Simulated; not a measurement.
**ThSiO4 (I4_1/amd): V_Si, q = −2**

Wanted: the geometry of V_Si at charge −2 in ThSiO4 (I4_1/amd), and the states that it brings. We take a cell of 48 host atoms with 1 Si taken out.

Main program and level: unnamed code; plane-wave PAW DFT, PBEsol; relaxation and single points of a defect supercell at fixed charge in a uniform background.

**1. Set-up**

The cell holds 47 atoms: 8 Th, 7 Si and 32 O. Its edges and angles: a = 9.515 Å, b = 9.515 Å, c = 10.083 Å, α = 58.0°, β = 58.0°, γ = 64.0°. It derives from ThSiO4 (space group I4_1/amd). Nearest the centre at fractional (0.500, 0.500, 0.500): O30 at 1.64 Å, O17 at 1.64 Å, O46 at 1.64 Å, O33 at 1.64 Å, Th4 at 3.15 Å, Th2 at 3.15 Å, O37 at 3.49 Å, O40 at 3.49 Å. The cell carries charge −2.

The host's dielectric constants go in as inputs: (3.70, 3.70, 3.93) for the electrons alone, (13.47, 13.47, 11.97) with the ions, from a response run on this crystal (DFPT, PBEsol) at that run's own cell.

The cell's shortest repeat is 9.5 Å.

**2. Geometry, PBEsol**

Each atom starts 0.05 Å or so off its site in a random direction: a symmetric start keeps its symmetry, and would miss off-centre moves and Jahn–Teller distortions. Forces are taken at the zone centre alone. The cell holds 2 electrons more than the neutral one, with a uniform background that keeps it neutral on the whole.

A first try with fixed occupations did not converge (80 cycles in all, 12 s). This run has a Fermi–Dirac width of 0.01 eV.

qm2.relax_smeared/input.yaml reads:

```yaml
crystal:
  lattice:
    - [0.0, 7.12975487, 6.30160584]
    - [7.12975487, 0.0, 6.30160584]
    - [7.12975487, 7.12975487, 0.0]
  atoms:
    - { symbol: Th, position: [0.0, 0.0, 0.5] }
    - { symbol: Th, position: [0.25, 0.25, 0.75] }
    - { symbol: Th, position: [0.5, 0.5, 0.0] }
    - { symbol: Th, position: [0.75, 0.75, 0.25] }
    - { symbol: Th, position: [0.125, 0.625, 0.375] }
    - { symbol: Th, position: [0.375, 0.875, 0.625] }
    - { symbol: Th, position: [0.625, 0.125, 0.875] }
    - { symbol: Th, position: [0.875, 0.375, 0.125] }
    - { symbol: Si, position: [0.0, 0.0, 0.0] }
    - { symbol: Si, position: [0.25, 0.25, 0.25] }
    - { symbol: Si, position: [0.75, 0.75, 0.75] }
    - { symbol: Si, position: [0.125, 0.625, 0.875] }
    - { symbol: Si, position: [0.375, 0.875, 0.125] }
    - { symbol: Si, position: [0.625, 0.125, 0.375] }
    - { symbol: Si, position: [0.875, 0.375, 0.625] }
    - { symbol: O, position: [0.24484005, 0.42207044, 0.25515995] }
    - { symbol: O, position: [0.49484005, 0.67207044, 0.50515995] }
    - { symbol: O, position: [0.74484005, 0.92207044, 0.75515995] }
    - { symbol: O, position: [0.99484005, 0.17207044, 0.00515995] }
    - { symbol: O, position: [0.11984005, 0.79707044, 0.70292956] }
    - { symbol: O, position: [0.36984005, 0.04707044, 0.95292956] }
    - { symbol: O, position: [0.61984005, 0.29707044, 0.20292956] }
    - { symbol: O, position: [0.86984005, 0.54707044, 0.45292956] }
    - { symbol: O, position: [0.04707044, 0.36984005, 0.63015995] }
    - { symbol: O, position: [0.29707044, 0.61984005, 0.88015995] }
    - { symbol: O, position: [0.54707044, 0.86984005, 0.13015995] }
    - { symbol: O, position: [0.79707044, 0.11984005, 0.38015995] }
    - { symbol: O, position: [0.17207044, 0.99484005, 0.82792956] }
    - { symbol: O, position: [0.42207044, 0.24484005, 0.07792956] }
    - { symbol: O, position: [0.67207044, 0.49484005, 0.32792956] }
    - { symbol: O, position: [0.92207044, 0.74484005, 0.57792956] }
    - { symbol: O, position: [0.07792956, 0.25515995, 0.24484005] }
    - { symbol: O, position: [0.32792956, 0.50515995, 0.49484005] }
    - { symbol: O, position: [0.57792956, 0.75515995, 0.74484005] }
    - { symbol: O, position: [0.82792956, 0.00515995, 0.99484005] }
    - { symbol: O, position: [0.20292956, 0.88015995, 0.29707044] }
    - { symbol: O, position: [0.45292956, 0.13015995, 0.54707044] }
    - { symbol: O, position: [0.70292956, 0.38015995, 0.79707044] }
    - { symbol: O, position: [0.95292956, 0.63015995, 0.04707044] }
    - { symbol: O, position: [0.13015995, 0.45292956, 0.86984005] }
    - { symbol: O, position: [0.38015995, 0.70292956, 0.11984005] }
    - { symbol: O, position: [0.63015995, 0.95292956, 0.36984005] }
    - { symbol: O, position: [0.88015995, 0.20292956, 0.61984005] }
    - { symbol: O, position: [0.00515995, 0.82792956, 0.17207044] }
    - { symbol: O, position: [0.25515995, 0.07792956, 0.42207044] }
    - { symbol: O, position: [0.50515995, 0.32792956, 0.67207044] }
    - { symbol: O, position: [0.75515995, 0.57792956, 0.92207044] }
  host:
    repeats: [1, 1, 1]
    atoms:
      - { symbol: Th, position: [0.0, 0.0, 0.5] }
      - { symbol: Th, position: [0.25, 0.25, 0.75] }
      # ... 46 more atoms of the perfect host
total_charge: -2
basis:
  ecutwfc: 420
  xc_grid: 2
hamiltonian:
  xc: pbesol
kpoints:
  mp_grid: { grid: [1, 1, 1] }
scf:
  occupations: { method: fermi_dirac, width: 0.01 }
  max_iter: 80
output:
  forces: true
  charged_corrections:
    epsilon: [3.7, 3.7, 3.93]
    static_epsilon: [13.47, 13.47, 11.97]
    defect_position: [0.5, 0.5, 0.5]
relax:
  f_tol: 0.02
  max_steps: 80
  random_displacement: { amplitude: 0.05, seed: 454 }
checkpoint:
  write: "../qm2.relax_smeared.run"
  compress: false
  write_wavefunctions: true
  write_every: 100000
```

The run is started by

```console
dft run input.yaml --threads 4 --pin off --max-ram 7536MiB --backend cpu --events-out ev --progress --plain --runs-dir out
```

Numbers of over 12 decimals in the logs are rounded to 6 here.

Log:

```text
[... repeated set-up lines and file paths are left out, and long positions are rounded to six places ...]
Engine: dft, aarch64-unknown-linux-gnu
Pseudopotentials: kind: paw
Pseudopotential: Th, paw, valence charge 12, recommended cutoff 420 eV (normal), Th.paw
Pseudopotential: Si, paw, valence charge 4, recommended cutoff 420 eV (normal), Si.paw
Pseudopotential: O, paw, valence charge 6, recommended cutoff 420 eV (normal), O.paw
Functional definition: PBEsol
  exchange = pbesol_x
  correlation = pbesol_c
Crystal: 47 atoms, lattice volume = 640.664 Å³
Basis set: ecut = 420 eV, 12505 PW (Γ), exchange–correlation on 128×128×144 points (8 copies of the dense FFT grid, shifted against one another)
Bands: 206, of which v1, the nominal top of the filled ones, is band 159 counted from 1 (158 counted from 0)
Symmetry: 1 space group operations
k-points: 1
Non-local potential: Th, projectors of the file, l = 0: 3, l = 1: 2, l = 2: 2, l = 3: 3
Non-local potential: Si, projectors of the file, l = 0: 2, l = 1: 2, l = 2: 2
Non-local potential: O, projectors of the file, l = 0: 2, l = 1: 2, l = 2: 1
PAW form: soft (Blöchl's): semilocal exchange-correlation on the pseudo side does not see the compensation charge
PAW frozen core: Th, regenerated for the run's functional, and the local potential with it (the file was generated under x = pbe(κ = 0.804, μ = 0.219515), c = pbe(β = 0.066725))
PAW frozen core: Si, regenerated for the run's functional, and the local potential with it (the file was generated under x = pbe(κ = 0.804, μ = 0.219515), c = pbe(β = 0.066725))
PAW frozen core: O, regenerated for the run's functional, and the local potential with it (the file was generated under x = pbe(κ = 0.804, μ = 0.219515), c = pbe(β = 0.066725))
PAW one-centre angular grid: Th, 590 points (default); XC on 64 Gauss nodes
PAW one-centre angular grid: Si, 110 points (default); XC on 64 Gauss nodes
PAW one-centre angular grid: O, 110 points (default); XC on 64 Gauss nodes
Initial density: superposition of atomic densities (neutral atoms scaled as one to the charged cell's electrons: chi_scale 0, normalization atom), corrected by the library's trained network
Initial wavefunctions: pseudopotential atomic-orbital guess
Functional: x = pbesol(κ = 0.804, μ = 0.123457), c = pbesol(β = 0.046)
SCF iter   1: F=—  HF=-126796.129711 eV  |F-HF|=—  |Δ(HF+E_count)|=         —  Δρ=3.00e-2  dr2=5.32e0  ethr=1.77e-3  ⟨swp⟩=7.0  Hψ=856  notcnv=0  defer=7
preconditioner: auto → LDOS  [insulator: Δε(μ)=0.031 eV  Ē_g=12.786 eV  σ=0.010 eV  W_gap=0.65  n_scr=160 (ndim 8)  ℏωp=25.5 eV  f_vac=0.035  D(μ)=57.16/eV (n_scr^D=684)  ε∞_Penn≈5.0  β→1.0]
SCF iter   2: F=—  HF=-126796.438950 eV  |F-HF|=—  |Δ(HF+E_count)|=   3.09e-1  Δρ=3.64e-2  dr2=5.83e0  ethr=1.67e-3  ⟨swp⟩=3.0  Hψ=404  notcnv=0  defer=37
SCF iter   3: F=—  HF=-126795.136896 eV  |F-HF|=—  |Δ(HF+E_count)|=    1.30e0  Δρ=1.43e-2  dr2=1.11e0  ethr=1.67e-3  ⟨swp⟩=3.0  Hψ=571  notcnv=0  defer=37
SCF iter   4: F=—  HF=-126795.096091 eV  |F-HF|=—  |Δ(HF+E_count)|=   4.08e-2  Δρ=1.17e-2  dr2=6.69e-1  ethr=3.51e-4  ⟨swp⟩=2.0  Hψ=274  notcnv=0  defer=37
SCF iter   5: F=—  HF=-126795.075434 eV  |F-HF|=—  |Δ(HF+E_count)|=   2.07e-2  Δρ=9.00e-3  dr2=5.22e-1  ethr=2.10e-4  ⟨swp⟩=2.0  Hψ=178  notcnv=0  defer=37
SCF iter   6: F=—  HF=-126795.060097 eV  |F-HF|=—  |Δ(HF+E_count)|=   1.53e-2  Δρ=6.15e-3  dr2=2.89e-1  ethr=1.64e-4  ⟨swp⟩=2.0  Hψ=178  notcnv=0  defer=37
SCF iter   7: F=—  HF=-126795.041163 eV  |F-HF|=—  |Δ(HF+E_count)|=   1.89e-2  Δρ=6.24e-3  dr2=2.62e-1  ethr=9.07e-5  ⟨swp⟩=2.0  Hψ=173  notcnv=0  defer=37
SCF iter   8: F=—  HF=-126795.030389 eV  |F-HF|=—  |Δ(HF+E_count)|=   1.08e-2  Δρ=3.52e-3  dr2=1.03e-1  ethr=8.23e-5  ⟨swp⟩=1.0  Hψ=237  notcnv=0  defer=37
SCF iter   9: F=—  HF=-126795.024170 eV  |F-HF|=—  |Δ(HF+E_count)|=   6.22e-3  Δρ=3.55e-3  dr2=8.16e-2  ethr=3.25e-5  ⟨swp⟩=2.0  Hψ=178  notcnv=0  defer=37
SCF iter  10: F=—  HF=-126795.022551 eV  |F-HF|=—  |Δ(HF+E_count)|=   1.62e-3  Δρ=4.30e-3  dr2=6.57e-2  ethr=2.57e-5  ⟨swp⟩=1.0  Hψ=169  notcnv=0  defer=37
SCF iter  11: F=—  HF=-126795.019724 eV  |F-HF|=—  |Δ(HF+E_count)|=   2.83e-3  Δρ=1.88e-3  dr2=3.04e-2  ethr=2.07e-5  ⟨swp⟩=1.0  Hψ=169  notcnv=0  defer=37
SCF iter  12: F=—  HF=-126795.018861 eV  |F-HF|=—  |Δ(HF+E_count)|=   8.63e-4  Δρ=1.66e-3  dr2=2.69e-2  ethr=9.57e-6  ⟨swp⟩=3.0  Hψ=174  notcnv=0  defer=37
SCF iter  13: F=—  HF=-126795.018073 eV  |F-HF|=—  |Δ(HF+E_count)|=   7.88e-4  Δρ=1.51e-3  dr2=2.01e-2  ethr=8.47e-6  ⟨swp⟩=2.0  Hψ=178  notcnv=0  defer=37
SCF iter  14: F=—  HF=-126795.017298 eV  |F-HF|=—  |Δ(HF+E_count)|=   7.75e-4  Δρ=1.43e-3  dr2=1.79e-2  ethr=6.31e-6  ⟨swp⟩=1.0  Hψ=169  notcnv=0  defer=37
SCF iter  15: F=—  HF=-126795.016883 eV  |F-HF|=—  |Δ(HF+E_count)|=   4.15e-4  Δρ=1.26e-3  dr2=1.37e-2  ethr=5.63e-6  ⟨swp⟩=1.0  Hψ=169  notcnv=0  defer=37
SCF iter  16: F=—  HF=-126795.016329 eV  |F-HF|=—  |Δ(HF+E_count)|=   5.54e-4  Δρ=1.08e-3  dr2=9.94e-3  ethr=4.31e-6  ⟨swp⟩=1.0  Hψ=169  notcnv=0  defer=37
SCF iter  17: F=—  HF=-126795.017137 eV  |F-HF|=—  |Δ(HF+E_count)|=   8.08e-4  Δρ=8.38e-4  dr2=6.05e-3  ethr=3.13e-6  ⟨swp⟩=1.0  Hψ=206  notcnv=0  defer=37
SCF iter  18: F=—  HF=-126795.016898 eV  |F-HF|=—  |Δ(HF+E_count)|=   2.40e-4  Δρ=5.97e-4  dr2=2.76e-3  ethr=1.90e-6  ⟨swp⟩=2.0  Hψ=170  notcnv=0  defer=37
SCF iter  19: F=—  HF=-126795.016904 eV  |F-HF|=—  |Δ(HF+E_count)|=   6.21e-6  Δρ=5.05e-4  dr2=1.78e-3  ethr=8.68e-7  ⟨swp⟩=1.0  Hψ=169  notcnv=0  defer=37
SCF iter  20: F=—  HF=-126795.016876 eV  |F-HF|=—  |Δ(HF+E_count)|=   2.75e-5  Δρ=4.47e-4  dr2=1.30e-3  ethr=5.59e-7  ⟨swp⟩=1.0  Hψ=169  notcnv=0  defer=37
SCF iter  21: F=—  HF=-126795.016841 eV  |F-HF|=—  |Δ(HF+E_count)|=   3.56e-5  Δρ=3.76e-4  dr2=1.12e-3  ethr=4.10e-7  ⟨swp⟩=1.0  Hψ=169  notcnv=0  defer=37
SCF iter  22: F=—  HF=-126795.016808 eV  |F-HF|=—  |Δ(HF+E_count)|=   3.26e-5  Δρ=2.99e-4  dr2=7.97e-4  ethr=3.51e-7  ⟨swp⟩=1.0  Hψ=169  notcnv=0  defer=37
SCF iter  23: F=—  HF=-126795.016776 eV  |F-HF|=—  |Δ(HF+E_count)|=   3.19e-5  Δρ=2.95e-4  dr2=7.88e-4  ethr=2.51e-7  ⟨swp⟩=1.0  Hψ=169  notcnv=0  defer=37
SCF iter  24: F=—  HF=-126795.016767 eV  |F-HF|=—  |Δ(HF+E_count)|=   9.37e-6  Δρ=2.31e-4  dr2=5.45e-4  ethr=2.48e-7  ⟨swp⟩=1.0  Hψ=169  notcnv=0  defer=37
SCF iter  25: F=—  HF=-126795.016753 eV  |F-HF|=—  |Δ(HF+E_count)|=   1.42e-5  Δρ=2.23e-4  dr2=3.15e-4  ethr=1.71e-7  ⟨swp⟩=1.0  Hψ=169  notcnv=0  defer=37
SCF iter  26: F=—  HF=-126795.016747 eV  |F-HF|=—  |Δ(HF+E_count)|=   5.97e-6  Δρ=2.30e-4  dr2=3.36e-4  ethr=9.90e-8  ⟨swp⟩=1.0  Hψ=169  notcnv=0  defer=37
[...]
relax step   4: F+E_penalty+E_count = -126798.02029503 eV  Δ(F+E_penalty+E_count) = -2.337e-2 eV  max|allowed force component| = 6.875e-2 eV/Å  Δτ_max = 0.0442 Å  (17 SCF iters, dr2 threshold 6.95e-6 eV, accepted)
SCF iter   1: F=—  HF=-126798.021409 eV  |F-HF|=—  |Δ(HF+E_count)|=         —  Δρ=1.94e-3  dr2=3.12e-2  ethr=6.26e-6  ⟨swp⟩=5.0  Hψ=574  notcnv=0  defer=36
SCF iter   2: F=—  HF=-126798.020382 eV  |F-HF|=—  |Δ(HF+E_count)|=   1.03e-3  Δρ=6.26e-4  dr2=1.69e-3  ethr=6.26e-6  ⟨swp⟩=2.0  Hψ=238  notcnv=0  defer=36
SCF iter   3: F=—  HF=-126798.020799 eV  |F-HF|=—  |Δ(HF+E_count)|=   4.17e-4  Δρ=3.60e-4  dr2=1.10e-3  ethr=5.32e-7  ⟨swp⟩=2.0  Hψ=305  notcnv=0  defer=36
SCF iter   4: F=—  HF=-126798.020783 eV  |F-HF|=—  |Δ(HF+E_count)|=   1.57e-5  Δρ=3.36e-4  dr2=1.17e-3  ethr=3.47e-7  ⟨swp⟩=1.0  Hψ=170  notcnv=0  defer=36
SCF iter   5: F=—  HF=-126798.020781 eV  |F-HF|=—  |Δ(HF+E_count)|=   1.89e-6  Δρ=3.23e-4  dr2=1.12e-3  ethr=3.47e-7  ⟨swp⟩=1.0  Hψ=170  notcnv=0  defer=36
SCF iter   6: F=—  HF=-126798.020744 eV  |F-HF|=—  |Δ(HF+E_count)|=   3.71e-5  Δρ=2.57e-4  dr2=6.58e-4  ethr=3.47e-7  ⟨swp⟩=1.0  Hψ=170  notcnv=0  defer=36
SCF iter   7: F=—  HF=-126798.020701 eV  |F-HF|=—  |Δ(HF+E_count)|=   4.31e-5  Δρ=2.61e-4  dr2=6.68e-4  ethr=2.07e-7  ⟨swp⟩=1.0  Hψ=170  notcnv=0  defer=36
SCF iter   8: F=—  HF=-126798.020681 eV  |F-HF|=—  |Δ(HF+E_count)|=   2.01e-5  Δρ=1.68e-4  dr2=2.40e-4  ethr=2.07e-7  ⟨swp⟩=1.0  Hψ=170  notcnv=0  defer=36
SCF iter   9: F=—  HF=-126798.020673 eV  |F-HF|=—  |Δ(HF+E_count)|=   7.18e-6  Δρ=1.46e-4  dr2=1.73e-4  ethr=7.54e-8  ⟨swp⟩=1.0  Hψ=170  notcnv=0  defer=36
SCF iter  10: F=—  HF=-126798.020652 eV  |F-HF|=—  |Δ(HF+E_count)|=   2.14e-5  Δρ=1.26e-4  dr2=1.31e-4  ethr=5.44e-8  ⟨swp⟩=1.0  Hψ=170  notcnv=0  defer=36
SCF iter  11: F=—  HF=-126798.020685 eV  |F-HF|=—  |Δ(HF+E_count)|=   3.27e-5  Δρ=6.12e-5  dr2=3.25e-5  ethr=4.11e-8  ⟨swp⟩=1.0  Hψ=170  notcnv=0  defer=36
SCF iter  12: F=—  HF=-126798.021737 eV  |F-HF|=—  |Δ(HF+E_count)|=   1.05e-3  Δρ=3.36e-5  dr2=9.63e-6  ethr=1.02e-8  ⟨swp⟩=1.0  Hψ=170  notcnv=0  defer=36
SCF iter  13: F=—  HF=-126798.021737 eV  |F-HF|=—  |Δ(HF+E_count)|=   2.16e-7  Δρ=3.18e-5  dr2=8.38e-6  ethr=3.03e-9  ⟨swp⟩=1.0  Hψ=170  notcnv=0  defer=36
SCF iter  14: F=—  HF=-126798.021737 eV  |F-HF|=—  |Δ(HF+E_count)|=   2.65e-7  Δρ=3.53e-5  dr2=1.01e-5  ethr=2.64e-9  ⟨swp⟩=1.0  Hψ=170  notcnv=0  defer=36
SCF iter  15: F=—  HF=-126798.021736 eV  |F-HF|=—  |Δ(HF+E_count)|=   2.88e-7  Δρ=2.70e-5  dr2=6.06e-6  ethr=2.64e-9  ⟨swp⟩=1.0  Hψ=170  notcnv=0  defer=36
SCF iter  16: F=—  HF=-126798.021736 eV  |F-HF|=—  |Δ(HF+E_count)|=   3.97e-7  Δρ=1.71e-5  dr2=1.79e-6  ethr=1.91e-9  ⟨swp⟩=1.0  Hψ=170  notcnv=0  defer=36
SCF iter  17: F=—  HF=-126798.021736 eV  |F-HF|=—  |Δ(HF+E_count)|=   1.85e-7  Δρ=1.33e-5  dr2=1.24e-6  ethr=5.62e-10  ⟨swp⟩=2.0  Hψ=171  notcnv=0  defer=36
SCF iter  18: F=—  HF=-126798.021736 eV  |F-HF|=—  |Δ(HF+E_count)|=   7.87e-8  Δρ=7.72e-6  dr2=3.56e-7  ethr=3.90e-10  ⟨swp⟩=2.0  Hψ=181  notcnv=0  defer=36
SCF iter  19: F=—  HF=-126798.021736 eV  |F-HF|=—  |Δ(HF+E_count)|=   2.40e-8  Δρ=4.85e-6  dr2=1.49e-7  ethr=1.12e-10  ⟨swp⟩=1.0  Hψ=170  notcnv=0  defer=36
SCF iter  20: F=-126798.021736 eV  HF=-126798.021736 eV  |F-HF|=8.54e-8  |Δ(HF+E_count)|=   9.87e-9  Δρ=3.42e-6  dr2=9.65e-8  ethr=3.14e-11  ⟨swp⟩=4.0  Hψ=610  notcnv=0
SCF 5 converged in 20 iterations: F = -126798.021736 eV  dr2 = 9.65e-8
relax step   5: F+E_penalty+E_count = -126798.02173566 eV  Δ(F+E_penalty+E_count) = -1.441e-3 eV  max|allowed force component| = 1.378e-2 eV/Å  Δτ_max = 0.0062 Å  (20 SCF iters, accepted)
NSCF: frozen V_eff on 1 k-points
the band table was solved once a step of the walk had ended and its energy, with any forces and stress, was formed, with the checks that follow a solve (1036 applications of the Hamiltonian). They found nothing against the state; [...]
SCF converged after 20 iterations
Free energy (F): -126798.021736 eV
Harris-Foulkes:  -126798.021736 eV  (|F-HF|=8.54e-8)
Internal energy: -126797.994123 eV  (E = F + TS)
E sigma→0 (E₀):  -126798.007929 eV
Entropy (-TS):   -0.027612 eV (-0.587 meV/atom)
Fermi energy:    7.604748 eV
--- Per-component energies (eV) ---
  E_band       = -484.481874
  E_kinetic    = 7823.103910
  E_local      = -15857.610767  (includes V_loc(G=0)·N_el)
  E_nonlocal   = 2998.361420
  E_hartree    = 5454.766040
  E_xc         = -5853.143624
  E_vxc        = -4806.269397  (∫ρ·V_xc dr)
  E_paw        = -103367.936660  (= ΣΔE_a)
  E_vpaw       = -1551.679318  (= ΣTr[D̂ρ^β])
  E_aug_tail   = 0.078997  (compensation charges beyond the density's cutoff)
  E_ewald      = -17998.062205
  E_core_change = 2.448767  (= ΣΔE_core)
  E_smearing   = -0.027612  (= −TS)
  E_closure    = 0.000000  (closes the sum)
  E_deformation_potential = -34.331675  (in the stress; not in F)
  Σ components = -126798.021736   (vs F -126798.021736, Δ=0.00e0)
--- Forces (eV/Å), atoms counted from 1 ---
  atom   1  Th    -0.00024648    -0.00061572    -0.00016224
  atom   2  Th    -0.00012472    -0.00316157     0.00005162
  [... 1 atom left out ...]
  atom   4  Th    -0.00026800     0.00133383    -0.00291186
  [... 12 atoms left out ...]
  atom  17  O     -0.00934177    -0.00028947    -0.00150845
  [... 5 atoms left out ...]
  atom  23  O     -0.00130570    -0.00351841     0.00473842
  [... 2 atoms left out ...]
  atom  26  O      0.00140141     0.00214615     0.00477717
  [... 3 atoms left out ...]
  atom  30  O      0.00907228    -0.00177162    -0.00265980
  [... 2 atoms left out ...]
  atom  33  O      0.00062926     0.01008020     0.00414757
  [... 3 atoms left out ...]
  atom  37  O      0.00266411     0.00023818    -0.00388684
  [... 2 atoms left out ...]
  atom  40  O     -0.00193271     0.00046586    -0.00324774
  [... 5 atoms left out ...]
  atom  46  O     -0.00134065    -0.01049100     0.00234185
  [... 1 atom left out ...]
  max |Σ_I F_I| component: 2.39e-4 eV/Å
--- Charged-cell corrections in eV (Makov–Payne, q = -2.000 e, ε = [13.470, 13.470, 11.970]) ---
  F (periodic)     = -126798.021736  (uncorrected; the corrections below are reported, never added to it)
  E_corr1          = +0.745047  (monopole, q²α_M/2ε̄L, of the cell on which ε is isotropic)
  F Makov-Payne    = -126797.276689  (F + E_corr1; no measured alignment; for a localised charge, not one spread in a band: unchecked)
  no potential alignment in this run, which stands beside a crystal: run the host's input off dft write-host-input, and read the two finished runs by dft place-levels (neither reads a slab, a wire or a sheet, whose cell leaves a vacuum)
--- Band table (eV) ---
  k-point 0: bands = ["-29.3416", "-29.3393", "-28.8964", "-28.8848", [... 198 left out ...] "13.6158", "13.6159", "13.6199", "13.6495"]
--- Relaxed structure (5 steps of the walk, 5 accepted, 0 SCFs on fresh bases) ---
  F+E_penalty+E_count = -126798.02173566 eV   max|allowed force component| = 1.378e-2 eV/Å
  atoms:
    - { symbol: Th, position: [-0.000696, 0.000410, 0.500280] }
    - { symbol: Th, position: [0.258720, 0.259771, 0.740881] }
    [... 1 atom left out ...]
    - { symbol: Th, position: [0.739942, 0.741014, 0.259637] }
    [... 12 atoms left out ...]
    - { symbol: O, position: [0.499615, 0.700808, 0.498977] }
    [... 5 atoms left out ...]
    - { symbol: O, position: [0.867650, 0.544394, 0.456621] }
    [... 2 atoms left out ...]
    - { symbol: O, position: [0.543308, 0.868718, 0.131615] }
    [... 3 atoms left out ...]
    - { symbol: O, position: [0.699828, 0.500628, 0.300876] }
    [... 2 atoms left out ...]
    - { symbol: O, position: [0.298867, 0.500048, 0.501527] }
    [... 3 atoms left out ...]
    - { symbol: O, position: [0.455394, 0.131990, 0.543960] }
    [... 2 atoms left out ...]
    - { symbol: O, position: [0.130890, 0.456472, 0.868882] }
    [... 5 atoms left out ...]
    - { symbol: O, position: [0.498928, 0.300027, 0.699806] }
    [... 1 atom left out ...]
```

The job ended after 29 s (4 threads of Arm Neoverse V2, shared host; peak memory 0.71 GiB).

The steps of the relaxation:

| step | energy less that of the first step (eV) | largest force component (eV/Å) |
| --- | --- | --- |
| 1 | 0.0000 | 4.1612 |
| 2 | -2.4163 | 1.6397 |
| 3 | -2.9802 | 0.3335 |
| 4 | -3.0036 | 0.0688 |
| 5 | -3.0050 | 0.0138 |

The atoms that moved most (Å, from the sites as typed, ahead of the random displacement, the mean shift of all atoms taken out):

| atom | dx | dy | dz | length |
| --- | --- | --- | --- | --- |
| O33 | 0.006 | -0.157 | -0.213 | 0.265 |
| O30 | -0.156 | 0.008 | 0.213 | 0.265 |
| O46 | -0.006 | 0.156 | -0.213 | 0.264 |
| O17 | 0.156 | -0.007 | 0.213 | 0.264 |
| Th2 | 0.000 | 0.000 | 0.118 | 0.118 |
| Th4 | 0.000 | 0.000 | -0.118 | 0.118 |
| Th7 | 0.000 | -0.064 | -0.048 | 0.081 |
| Th6 | -0.064 | 0.000 | 0.048 | 0.081 |

The largest force component ends at 0.0138 eV/Å, within the tolerance of 0.02 eV/Å. The energy fell by 3.01 eV, counted from the randomly displaced start.

The atoms nearest to the centre after the run:

| atom | distance (Å) |
| --- | --- |
| O30 | 1.897 |
| O46 | 1.901 |
| O17 | 1.904 |
| O33 | 1.906 |
| Th4 | 3.031 |
| Th2 | 3.034 |
| O23 | 3.477 |
| O37 | 3.478 |
| O26 | 3.480 |
| O40 | 3.485 |

(Continued in part 2 of 2.)

[Logs are printed without paths, hosts, clocks, repeated set-up lines and the standing remarks that a program may print on its own settings, such as how far it seeks lower states.]

[Hosts, paths, dates, database ids (printed as entryN), source tags and the programs' standing remarks are cut or masked in the printed files.]

[A defect's name tells the site on which it was built; relaxed atoms can leave that site.]

[For some hosts the program warned that the k-mesh of the response run may be too coarse for force constants and the static dielectric constant; such warnings are not shown here.]
